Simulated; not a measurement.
# Cubic perovskite-type KMgH3, displaced supercell (135 atoms): support functions against a reference, part 2 of 2

Aim: test how closely localised support functions follow the reference on cubic perovskite-type KMgH3, displaced supercell (135 atoms), and at what cost. A setting counts as converged where the r.m.s. difference of forces stays under 1 % of the r.m.s. force.

Kohn-Sham DFT, PBE, PAW (set soft_2), plane waves.

The cell: 27 K, 27 Mg and 81 H. Sampling is at Γ alone, for a cell whose shortest periodic width is 12 Å.

So far. Step 6 (Support functions medium, spacing 0.356 Å): Forces differ from the reference by 11 meV/Å r.m.s., 14 % of their size, far over a tolerance of 1 %; the energy by +17 meV/atom and the gap by -0.015 eV. It took 46 s and 15 cycles; the reference's time can't be set against it, since the two runs asked for unlike analyses. The setting is coarser than the default on purpose. Step 7 (A run with a doubtful setting): The fault in the input: a keyword of another program (scf.NELM = 400).

**9. The reference in detail (continued)**

Valence density in the ac plane at fractional y = 0.164, with atoms of Mg and H within 0.2 Å of it. It is the smooth field of the valence electrons, not physical close to the nuclei.

Ten steps, logarithmic in the rise over the least value, from '0' (0 e/Å³) to '9' (21 e/Å³), each cell a mean:
```
0000133100000001232100000012321000
0000111100000000111000000001110000
1100244100111101342001111002320011
4211699511233214897112332127983113
3211487411232113786112331127973112
0000011000010000111000110001210000
0000111100000001111000000001211000
0000233200000001332100000012431000
0000133100000001232100000012321000
0000011000000000111000000001110000
1100144100111101342001111002431011
3211699511243114897212332127983123
3211488411232113786111221126872112
1000011000000000111000000001110000
0000121100000001121000000001110000
0000233200000001342100000012431000
0000122100000001232000000012321000
0000011000000000111000000001110000
1100143100111101442001111003431001
3211699511243114897112332138983113
3211588411232113786111331126872112
1000011000010000111000000001110001
0000111100000001111000000001111000
0000233200000001342100000012431000
```
Columns run along a (12.1 Å), rows up along c (12.4 Å). Atoms in or near the plane, at fractional coordinates: Mg at (0.16, 0.17), H at (0.17, 0.00), H at (0.00, 0.16), Mg at (0.17, 0.50), H at (0.17, 0.34), H at (0.00, 0.50), Mg at (0.17, 0.84), H at (0.17, 0.67), H at (0.00, 0.83), Mg at (0.50, 0.17), H at (0.50, 0.00), H at (0.33, 0.17), Mg at (0.50, 0.50), H at (0.50, 0.34) and more.

Mean intrinsic-atomic-orbital charges: H -0.69, K +0.67, Mg +1.41 e. The largest share in the top eV of filled states is H s (100 % of the projected weight), and in the lowest eV of empty states Mg s (67 % of the projected weight).

**10. Structure statistics**

Bonds and neighbours are counted at the geometry of the runs.

Density 1.64 g/cm³, 13.43 Å³ an atom.

g(r), total and by pair (bins of 0.2 Å):

```
r (Å)  total   H-H    H-K  H-Mg   K-K   K-Mg  Mg-Mg
 1.90   0.71  0.00   0.00  2.96  0.00   0.00   0.00
 2.10   2.39  0.00   0.00  9.96  0.00   0.00   0.00
 2.30   0.00  0.00   0.00  0.00  0.00   0.00   0.00
 2.50   0.00  0.00   0.00  0.00  0.00   0.00   0.00
 2.70   0.12  0.20   0.21  0.00  0.00   0.00   0.00
 2.90   6.08  8.45  12.72  0.00  0.00   0.00   0.00
 3.10   0.00  0.00   0.00  0.00  0.00   0.00   0.00
 3.30   0.00  0.00   0.00  0.00  0.00   0.00   0.00
 3.50   1.37  0.00   0.00  0.00  0.00  17.09   0.00
 3.70   0.01  0.00   0.00  0.00  0.00   0.15   0.00
 3.90   0.24  0.43   0.00  0.00  1.00   0.00   1.00
 4.10   1.70  2.79   0.00  0.00  8.61   0.00   8.71
 4.30   0.01  0.01   0.00  0.00  0.11   0.00   0.00
 4.50   1.97  0.00   0.00  8.22  0.00   0.00   0.00
 4.70   0.52  0.00   0.00  2.14  0.00   0.00   0.00
 4.90   2.83  3.90   5.91  0.00  0.00   0.00   0.00
 5.10   1.31  1.84   2.69  0.00  0.00   0.00   0.00
 5.30   0.00  0.00   0.00  0.00  0.00   0.00   0.00
 5.50   0.00  0.00   0.00  0.00  0.00   0.00   0.00
 5.70   1.65  2.74   0.00  0.00  8.26   0.00   8.44
 5.90   0.33  0.49   0.00  0.18  1.46   0.00   1.28
 6.10   1.60  0.00   0.00  6.69  0.00   0.00   0.00
 6.30   1.45  1.89   2.89  0.31  0.00   0.00   0.00
 6.50   1.11  1.55   2.29  0.00  0.00   0.00   0.00
 6.70   0.79  0.01   0.00  0.00  0.00   9.89   0.00
 6.90   0.40  0.08   0.00  0.00  0.33   4.21   0.49
 7.10   0.80  1.35   0.00  0.03  3.99   0.00   3.82
 7.30   0.76  0.00   0.00  3.18  0.00   0.00   0.00
```

Bonds by pair of elements; cutoffs follow the first minimum of g(r), held within bounds set by covalent radii, and pairs that aren't listed don't count as bonded:

```
pair A-B  cutoff (Å)  bonds  mean length (Å)  spread (Å)  shortest (Å)  B about A  A about B
     H-K        3.04    324             2.88       0.034          2.78          4         12
    H-Mg        2.24    162             2.03       0.042          1.95          2          6
```

How many atoms have how many bonded neighbours:

```
element  mean   6  12
      H     6  81   0
      K    12   0  27
     Mg     6  27   0
```

First main peaks of g(r), for some of the pairs, lie near 2.87 Å (H-H), 2.87 Å (H-K), 2.03 Å (H-Mg), 4.06 Å (K-K), 3.52 Å (K-Mg) and 4.06 Å (Mg-Mg). By these cutoffs all H atoms have 6, all K atoms have 12 and all Mg atoms have 6 bonded neighbours.

Local excerpt of 8 atoms (numbers count through the whole input) about Mg22, which bears the longest force; x, y, z are measured from there.

```
atom      x      y      z  distance (Å)  bonds  intrinsic-atomic-orbital charge (e)      Fx      Fy  Fz (eV/Å)
Mg22   0.00   0.00   0.00          0.00      6                                 1.40  -0.424  -0.147     -0.140
 H69   1.95  -0.05  -0.03          1.95      6                                -0.69   0.047   0.035      0.056
 H40  -0.06   1.98  -0.05          1.98      6                                -0.69   0.004   0.050      0.064
 H25  -0.06  -2.06  -0.02          2.06      6                                -0.69   0.006   0.169      0.043
 H28  -0.09  -0.04   2.08          2.08      6                                -0.69   0.091   0.024     -0.096
 H23  -0.04  -0.03  -2.09          2.09      6                                -0.69  -0.009   0.008     -0.003
 H24  -2.10  -0.06  -0.03          2.10      6                                -0.69   0.174   0.046      0.041
 K86   1.96   1.99   2.04          3.45     12                                 0.67  -0.034   0.047     -0.010
```

The column of bonds counts only the pairs H-K within 3.04 Å, H-Mg within 2.24 Å; other neighbours, such as metal atoms beside each other in a compound, aren't counted, and periodic images can show an atom twice.

**11. What came out**

```
free energy per atom                             : -702.0971 eV/atom
density                                          : 1.642 g/cm³
pressure                                         : -0.9431 GPa
r.m.s. force component                           : 0.07824 eV/Å
gap (highest filled to lowest empty level) : 3.527 eV
wall time of the 5 DFT runs                      : 2.9 min
```

What this shows: Against plane waves at 420 eV, the forces differ by 0.26 meV/Å (0.33 %) with support functions medium. At 135 atoms the fastest of the runs at a preset level, support functions medium, takes roughly 3.3 times the time of plane waves (whose run also made extra analyses, so the like-for-like ratio is larger), in 10 SCF cycles against 6. Differences between support functions and plane waves include what basis error the plane-wave run still has.

The highest filled and lowest empty levels differ by 3.53 eV at Γ alone; the mesh holds the band edges only if they fold onto it, so the gap at this level can be narrower or closed, while semilocal functionals tend to narrow gaps against experiment. By these cutoffs all H atoms have 6, all K atoms have 12 and all Mg atoms have 6 bonded neighbours.

Wall times in the study that this comes from, which may hold more runs than are used here (KMgH3, 135 atoms, k-mesh 1×1×1, cutoff 420 eV), all on 4 threads of Intel Xeon 6975P-C (Granite Rapids), shared host:

| run | level | runs | wall time |
| --- | --- | --- | --- |
| SCF and DOS | PBE | 1 | 13 s |
| SCF | PBE, low-accuracy support functions | 1 | 43 s |
| SCF | PBE, medium-accuracy support functions | 1 | 43 s |
| SCF (altered settings) | PBE, medium-accuracy support functions | 2 | 31 to 46 s each |

[Logs are printed without paths, hosts, clocks, repeated set-up lines and the standing remarks that a program may print on its own settings, such as how far it seeks lower states.]

[Hosts, paths, dates, database ids (printed as entryN), source tags and the programs' standing remarks are cut or masked in the printed files.]
